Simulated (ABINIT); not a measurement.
**A GW chain in ABINIT: FeS2 (Marcasite)**

Aim: the G0W0 gap of FeS2 (Marcasite) on PBE, step by step.

Program: ABINIT 10.8.3. Level of theory: PBE and many-body steps on it, plane waves. Results are calculated unless marked as measured.

Report form: the programs' logs are mostly left out.

The database entry behind the starting cell differs from later determinations by our own check (an axis about 0.6 % short against later determinations), so it need not match the best structure at ambient conditions.

### 1. The starting structure

Symmetry: Pnnm, No. 58, orthorhombic system. Conventional cell: a = 4.440 Å, b = 5.390 Å, c = 3.370 Å, α = 90.00°, β = 90.00°, γ = 90.00°. Fe has 6 S at 2.21 to 2.24 Å nearest. Nearest to S lie 3 Fe at 2.21 to 2.24 Å and 1 S at 2.25 Å. Farther neighbours and most contacts between anions are not listed.

The cell and positions come from the Crystallography Open Database and are kept as given unless a step says otherwise.

### 2. Ground state

This step: ABINIT 10.8.3; DFT, PBE, plane waves, norm-conserving pseudopotentials.

The ground-state density comes first.

Input file run.abi:

```
acell 3*1.0 Angstrom
rprim 
  4.440000000000 0.000000000000 0.000000000000
  0.000000000000 5.390000000000 0.000000000000
  0.000000000000 0.000000000000 3.370000000000
ntypat 2
znucl 26 16
natom 6
typat 1 1 2 2 2 2
xred 
  0.000000000000 0.000000000000 0.000000000000
  0.500000000000 0.500000000000 0.500000000000
  0.203000000000 0.375000000000 0.000000000000
  0.297000000000 0.875000000000 0.500000000000
  0.797000000000 0.625000000000 0.000000000000
  0.703000000000 0.125000000000 0.500000000000
pp_dirpath "pseudos"
pseudos "Fe.upf, S.upf"
ecut 41
ngkpt 6 4 6
nshiftk 1
shiftk 0 0 0
kptopt 1
chksymbreak 0
nband 35
occopt 1
tolvrs 1e-10
nstep 60
prtwf 0
optforces 0
optstress 0
indata_prefix "in"
outdata_prefix "out"
tmpdata_prefix "tmp"
```

Launch:

```sh
$ OMP_NUM_THREADS=1 mpirun -n 8 abinit run.abi > log
```

The job ended after 69 s (8 MPI ranks of Intel Xeon 6975P-C (Granite Rapids), shared host; peak memory 0.9 GiB).

This step gave:

- total energy: -8025.4679 eV
- gap: 0.8365 eV
- k of the valence top: 0.3333, 0, 0.1667
- k of the conduction bottom: 0, 0.5, 0.5
- least direct gap: 1.128 eV

The gap is indirect, with the least direct gap 0.29 eV higher.

### 3. Bands along the symmetry lines

Levels along a band path, at the cheap level, show where the edges lie and whether the meshes to come will hold them.

Input file run.abi:

```
acell 3*1.0 Angstrom
rprim 
  4.440000000000 0.000000000000 0.000000000000
  0.000000000000 5.390000000000 0.000000000000
  0.000000000000 0.000000000000 3.370000000000
ntypat 2
znucl 26 16
natom 6
typat 1 1 2 2 2 2
xred 
  0.000000000000 0.000000000000 0.000000000000
  0.500000000000 0.500000000000 0.500000000000
  0.203000000000 0.375000000000 0.000000000000
  0.297000000000 0.875000000000 0.500000000000
  0.797000000000 0.625000000000 0.000000000000
  0.703000000000 0.125000000000 0.500000000000
pp_dirpath "pseudos"
pseudos "Fe.upf, S.upf"
ecut 41
iscf -2
irdden 1
kptopt 0
nkpt 100
kpt 
  0.00000000 0.00000000 0.00000000
  0.06250000 0.00000000 0.00000000
  0.12500000 0.00000000 0.00000000
  0.18750000 0.00000000 0.00000000
  0.25000000 0.00000000 0.00000000
  0.31250000 0.00000000 0.00000000
  0.37500000 0.00000000 0.00000000
  0.43750000 0.00000000 0.00000000
  0.50000000 0.00000000 0.00000000
  0.50000000 0.06250000 0.00000000
  0.50000000 0.12500000 0.00000000
  0.50000000 0.18750000 0.00000000
  0.50000000 0.25000000 0.00000000
  0.50000000 0.31250000 0.00000000
  0.50000000 0.37500000 0.00000000
  0.50000000 0.43750000 0.00000000
  0.50000000 0.50000000 0.00000000
  0.43750000 0.50000000 0.00000000
  0.37500000 0.50000000 0.00000000
  0.31250000 0.50000000 0.00000000
  0.25000000 0.50000000 0.00000000
  0.18750000 0.50000000 0.00000000
  0.12500000 0.50000000 0.00000000
  0.06250000 0.50000000 0.00000000
  0.00000000 0.50000000 0.00000000
  0.00000000 0.43750000 0.00000000
  0.00000000 0.37500000 0.00000000
  0.00000000 0.31250000 0.00000000
  0.00000000 0.25000000 0.00000000
  0.00000000 0.18750000 0.00000000
  0.00000000 0.12500000 0.00000000
  0.00000000 0.06250000 0.00000000
  0.00000000 0.00000000 0.00000000
  0.00000000 0.00000000 0.06250000
  0.00000000 0.00000000 0.12500000
  0.00000000 0.00000000 0.18750000
  0.00000000 0.00000000 0.25000000
  0.00000000 0.00000000 0.31250000
  0.00000000 0.00000000 0.37500000
  0.00000000 0.00000000 0.43750000
  0.00000000 0.00000000 0.50000000
  0.06250000 0.00000000 0.50000000
  0.12500000 0.00000000 0.50000000
  0.18750000 0.00000000 0.50000000
  0.25000000 0.00000000 0.50000000
  0.31250000 0.00000000 0.50000000
  0.37500000 0.00000000 0.50000000
  0.43750000 0.00000000 0.50000000
  0.50000000 0.00000000 0.50000000
  0.50000000 0.06250000 0.50000000
  0.50000000 0.12500000 0.50000000
  0.50000000 0.18750000 0.50000000
  0.50000000 0.25000000 0.50000000
  0.50000000 0.31250000 0.50000000
  0.50000000 0.37500000 0.50000000
  0.50000000 0.43750000 0.50000000
  0.50000000 0.50000000 0.50000000
  0.43750000 0.50000000 0.50000000
  0.37500000 0.50000000 0.50000000
  0.31250000 0.50000000 0.50000000
  0.25000000 0.50000000 0.50000000
  0.18750000 0.50000000 0.50000000
  0.12500000 0.50000000 0.50000000
  0.06250000 0.50000000 0.50000000
  0.00000000 0.50000000 0.50000000
  0.00000000 0.43750000 0.50000000
  0.00000000 0.37500000 0.50000000
  0.00000000 0.31250000 0.50000000
  0.00000000 0.25000000 0.50000000
  0.00000000 0.18750000 0.50000000
  0.00000000 0.12500000 0.50000000
  0.00000000 0.06250000 0.50000000
  0.00000000 0.00000000 0.50000000
  0.50000000 0.00000000 0.00000000
  0.50000000 0.00000000 0.06250000
  0.50000000 0.00000000 0.12500000
  0.50000000 0.00000000 0.18750000
  0.50000000 0.00000000 0.25000000
  0.50000000 0.00000000 0.31250000
  0.50000000 0.00000000 0.37500000
  0.50000000 0.00000000 0.43750000
  0.50000000 0.00000000 0.50000000
  0.00000000 0.50000000 0.00000000
  0.00000000 0.50000000 0.06250000
  0.00000000 0.50000000 0.12500000
  0.00000000 0.50000000 0.18750000
  0.00000000 0.50000000 0.25000000
  0.00000000 0.50000000 0.31250000
  0.00000000 0.50000000 0.37500000
  0.00000000 0.50000000 0.43750000
  0.00000000 0.50000000 0.50000000
  0.50000000 0.50000000 0.00000000
  0.50000000 0.50000000 0.06250000
  0.50000000 0.50000000 0.12500000
  0.50000000 0.50000000 0.18750000
  0.50000000 0.50000000 0.25000000
  0.50000000 0.50000000 0.31250000
  0.50000000 0.50000000 0.37500000
  0.50000000 0.50000000 0.43750000
  0.50000000 0.50000000 0.50000000
istwfk *1
nband 35
nbdbuf 2
tolwfr 1e-08
nstep 40
prtwf 0
prtvol 0
indata_prefix "in"
outdata_prefix "out"
tmpdata_prefix "tmp"
```

It took 65 s on 8 MPI ranks; peak memory 0.99 GiB; 8.6 min of CPU time.

This step gave:

| Property | Result |
| --- | --- |
| gap | 0.7870 eV |
| k of the valence top | 0.4375, 0, 0 |
| k of the conduction bottom | 0, 0.5, 0.5 |
| least direct gap | 1.118 eV |

The gap is 0.787 eV, −0.050 eV from the run before at this level.

The electronic bands at the labelled points (eV, zero at the top of the highest filled band):

| point | band 25 | band 26 | band 27 | band 28 | band 29 | band 30 | band 31 | band 32 |
| --- | --- | --- | --- | --- | --- | --- | --- | --- |
| Γ | -1.02 | -0.84 | -0.80 | -0.55 | 1.11 | 1.37 | 2.63 | 3.03 |
| halfway | -0.90 | -0.79 | -0.79 | -0.37 | 1.55 | 1.65 | 1.96 | 2.18 |
| X | -0.73 | -0.73 | -0.14 | -0.14 | 1.73 | 1.73 | 1.81 | 1.81 |
| halfway | -0.87 | -0.87 | -0.48 | -0.48 | 1.70 | 1.70 | 1.84 | 1.84 |
| S | -1.20 | -1.20 | -0.97 | -0.97 | 1.33 | 1.33 | 1.92 | 1.92 |
| halfway | -0.89 | -0.89 | -0.51 | -0.51 | 1.40 | 1.40 | 2.34 | 2.34 |
| Y | -0.89 | -0.89 | -0.36 | -0.36 | 1.08 | 1.08 | 2.39 | 2.39 |
| halfway | -1.01 | -0.78 | -0.64 | -0.54 | 1.04 | 1.21 | 2.59 | 2.75 |
| Γ | -1.02 | -0.84 | -0.80 | -0.55 | 1.11 | 1.37 | 2.63 | 3.03 |
| halfway | -1.04 | -1.00 | -0.19 | -0.07 | 1.53 | 1.57 | 1.60 | 2.42 |
| Z | -0.96 | -0.96 | -0.41 | -0.41 | 1.42 | 1.42 | 1.63 | 1.63 |
| halfway | -0.89 | -0.89 | -0.37 | -0.37 | 1.25 | 1.25 | 1.74 | 1.74 |
| U | -0.83 | -0.83 | -0.35 | -0.35 | 1.46 | 1.46 | 1.82 | 1.82 |
| halfway | -0.95 | -0.95 | -0.35 | -0.35 | 1.51 | 1.51 | 1.73 | 1.73 |
| R | -0.67 | -0.67 | -0.37 | -0.37 | 1.53 | 1.53 | 2.04 | 2.04 |
| halfway | -1.14 | -1.14 | -0.38 | -0.38 | 1.15 | 1.15 | 2.21 | 2.21 |
| T | -1.51 | -1.51 | -0.38 | -0.38 | 0.79 | 0.79 | 2.17 | 2.17 |
| halfway | -1.05 | -1.05 | -0.40 | -0.40 | 1.04 | 1.04 | 2.01 | 2.01 |
| Z | -0.96 | -0.96 | -0.41 | -0.41 | 1.42 | 1.42 | 1.63 | 1.63 |
| jump to X | -0.73 | -0.73 | -0.14 | -0.14 | 1.73 | 1.73 | 1.81 | 1.81 |
| halfway | -0.94 | -0.94 | -0.27 | -0.27 | 1.01 | 1.01 | 2.14 | 2.14 |
| U | -0.83 | -0.83 | -0.35 | -0.35 | 1.46 | 1.46 | 1.82 | 1.82 |
| jump to Y | -0.89 | -0.89 | -0.36 | -0.36 | 1.08 | 1.08 | 2.39 | 2.39 |
| halfway | -0.99 | -0.99 | -0.05 | -0.05 | 1.30 | 1.30 | 1.89 | 1.89 |
| T | -1.51 | -1.51 | -0.38 | -0.38 | 0.79 | 0.79 | 2.17 | 2.17 |
| jump to S | -1.20 | -1.20 | -0.97 | -0.97 | 1.33 | 1.33 | 1.92 | 1.92 |

### 4. Empty states on the mesh, 4×2×4 mesh, 73 bands

The sums over transitions need many empty states on a uniform mesh; this step solves for them.

Input file run.abi:

```
acell 3*1.0 Angstrom
rprim 
  4.440000000000 0.000000000000 0.000000000000
  0.000000000000 5.390000000000 0.000000000000
  0.000000000000 0.000000000000 3.370000000000
ntypat 2
znucl 26 16
natom 6
typat 1 1 2 2 2 2
xred 
  0.000000000000 0.000000000000 0.000000000000
  0.500000000000 0.500000000000 0.500000000000
  0.203000000000 0.375000000000 0.000000000000
  0.297000000000 0.875000000000 0.500000000000
  0.797000000000 0.625000000000 0.000000000000
  0.703000000000 0.125000000000 0.500000000000
pp_dirpath "pseudos"
pseudos "Fe.upf, S.upf"
ecut 41
ngkpt 4 2 4
nshiftk 1
shiftk 0 0 0
kptopt 1
chksymbreak 0
iscf -2
irdden 1
istwfk *1
nband 73
nbdbuf 6
tolwfr 1e-09
nstep 60
prtvol 0
indata_prefix "in"
outdata_prefix "out"
tmpdata_prefix "tmp"
```

The job ended after 33 s (8 MPI ranks; peak memory 0.75 GiB).

This step gave:

```
gap                                                           : 0.8286 eV
k of the valence top                                          : 0.25, 0, 0.25
k of the conduction bottom                                    : 0, 0.5, 0.5
least direct gap                                              : 1.171 eV
k points computed                                             : 18
lowest point of the top converged band, above the valence top : 24.60 eV
```

On this mesh the gap is 0.829 eV.

### 5. Screening, 4×2×4 mesh, 67 bands, screening to 98 eV

The RPA dielectric matrix is built and inverted for each q.

This step: RPA screening on PBE, plane waves, norm-conserving pseudopotentials.

run.abi: that of step 4 with these lines changed.

```diff
@@ -24,10 +24,11 @@
 chksymbreak 0
-iscf -2
-irdden 1
 istwfk *1
-nband 73
-nbdbuf 6
-tolwfr 1e-09
-nstep 60
-prtvol 0
+occopt 1
+irdwfk 1
+optdriver 3
+nband 67
+ecuteps 3.6
+inclvkb 2
+awtr 1
+symchi 1
 indata_prefix "in"
```

The job ended after 63 s (8 MPI ranks; peak memory 3.4 GiB; 8.4 min of CPU time).

This step gave:

* ε∞ with local fields, on this mesh, along the program's q direction: 19.45
* the same without local fields: 20.05
* plasma frequency: 30.94 eV
* plane waves in the screening matrix: 179

Local fields lower ε∞ by 3 %. On a Γ-centred mesh this coarse the value itself is usually too large, while a short band sum pulls it down.

### 6. Self-energy, 4×2×4 mesh, 67 bands, screening to 98 eV

The self-energy is evaluated for the states that the input lists, and the levels follow from it, in one-shot runs by the linearised quasiparticle equation.

This step: G0W0 on PBE, plane waves, norm-conserving pseudopotentials.

run.abi: that of step 5 with these lines changed.

```diff
@@ -27,8 +27,19 @@
 irdwfk 1
-optdriver 3
+optdriver 4
 nband 67
+gwcalctyp 0
+ecutsigx 41
+symsigma 1
+nkptgw 3
+kptgw 
+  0.2500000000 0.0000000000 0.2500000000
+  0.0000000000 0.5000000000 0.5000000000
+  0.0000000000 0.0000000000 0.0000000000
+bdgw 
+  27 30
+  27 30
+  27 30
 ecuteps 3.6
-inclvkb 2
-awtr 1
-symchi 1
+irdscr 1
+ppmodel 1
 indata_prefix "in"
```

Run time: 7.8 s. Hardware: 8 MPI ranks; peak memory 2.4 GiB; 61 s of CPU time.

Numbers from this step:

```
G0W0 gap on the points computed              : 0.7880 eV
starting gap on the mesh                     : 0.8286 eV
k of the valence top                         : 0.25, 0, 0.25
k of the conduction bottom                   : 0, 0, 0
Z at the valence top                         : 0.717
Z at the conduction bottom                   : 0.791
least direct G0W0 gap on the computed points : 1.209 eV
```

The gap on the mesh goes from 0.83 eV to 0.79 eV, a correction of −0.04 eV.

Limits: finite bands, cutoff and mesh; no spin polarisation; d states lean on the start; coarse k mesh. v1 is the top filled band, c1 the lowest empty one. The levels before and after the correction (eV, zero at the valence-band top of each column):

|  | conduction bottom | valence top |
| --- | --- | --- |
| Kohn-Sham | 0.83 | 0.00 |
| G0W0 | 0.79 | 0.00 |

|  | level | energy (eV) |
| --- | --- | --- |
| Kohn-Sham | (0.25 0 0.25) v2 | -0.202 |
| Kohn-Sham | (0.25 0 0.25) v1 | 0.000 |
| Kohn-Sham | (0.25 0 0.25) c1 | 1.298 |
| Kohn-Sham | (0.25 0 0.25) c2 | 1.657 |
| Kohn-Sham | Γ v2 | -0.758 |
| Kohn-Sham | Γ v1 | -0.508 |
| Kohn-Sham | Γ c1 | 1.150 |
| Kohn-Sham | Γ c2 | 1.414 |
| G0W0 | (0.25 0 0.25) v2 | -0.232 |
| G0W0 | (0.25 0 0.25) v1 | 0.000 |
| G0W0 | (0.25 0 0.25) c1 | 1.568 |
| G0W0 | (0.25 0 0.25) c2 | 1.887 |
| G0W0 | Γ v2 | -0.662 |
| G0W0 | Γ v1 | -0.421 |
| G0W0 | Γ c1 | 0.788 |
| G0W0 | Γ c2 | 1.772 |

### 7. Where the time went

Times are wall times on 8 MPI ranks of Intel Xeon 6975P-C (Granite Rapids), shared host, good to a factor of about two.

| step | time | share | memory (GiB) |
| --- | --- | --- | --- |
| ground state | 69 s | 29 % | 0.9 |
| bands along the symmetry lines | 65 s | 27 % | 0.99 |
| empty states on the mesh | 33 s | 14 % | 0.75 |
| screening | 63 s | 27 % | 3.4 |
| self-energy | 7.8 s | 3 % | 2.4 |

### 8. Results

```
PBE gap                              : 0.79 eV, indirect
G0W0 gap on the mesh                 : 0.79 eV
G0W0 gap over the zone (rigid shift) : 0.75 eV
GW settings                          : 4×2×4 mesh, 67 bands, screening to 98 eV, Godby-Needs plasmon pole
known limits                         : not at the basis limit; no spin polarisation; d states lean on the start; coarse k mesh
```

**Reading.** G0W0 moves the gap on the mesh from 0.83 eV to 0.79 eV (−0.04 eV), with Z of 0.72 and 0.79 at the edges. The mesh misses the band edges by 0.04 eV in all; a rigid shift gives 0.75 eV for the zone. Local fields lower the RPA ε∞ on this mesh from 20.05 to 19.45; a Γ-centred mesh this coarse tends to raise both, most where the direct gap is narrow, while a short band sum lowers them. Only 3 of the mesh's irreducible points were corrected, so a valley elsewhere could overtake. Bands and cutoff are finite, so the gap is not at the basis limit. The miss can reach some tenths of an eV and take either sign; the mesh is an error of its own. In the G0W0 run levels were corrected at 3 k points alone, so a gap called «on the mesh» is the least over those, and an edge elsewhere would be missed. The 4×2×4 mesh is coarse for this cell, which bears on the long-range parts of exchange and screening. The runs have no spin polarisation. For a closed low-spin shell that is the natural state; where a d or f shell is open it is a constraint, and the gap is then not the crystal's own. With d states at the gap, one-shot GW leans hard on its start.

[Paths, hosts, dates, memory and timing lines, banners, echoed tables and standing remarks are left out of the program output.]

[Logs are printed without paths, hosts, clocks, repeated set-up lines and the standing remarks that a program may print on its own settings, such as how far it seeks lower states.]

[Runs of the session that timed out or met a known fault of the program may be left out.]

[Hosts, paths, dates, database ids (printed as entryN), source tags and the programs' standing remarks are cut or masked in the printed files.]

[G0W0 gaps are taken among the corrected bands and points alone; a level outside them can change the order at an edge.]

[Where the unnamed code stands beside ABINIT at settings called matched, ABINIT's density can come from a denser mesh and the files from another edition; pairs whose starting gaps differed by over 0.03 eV were left out, so agreement reads better than it is.]
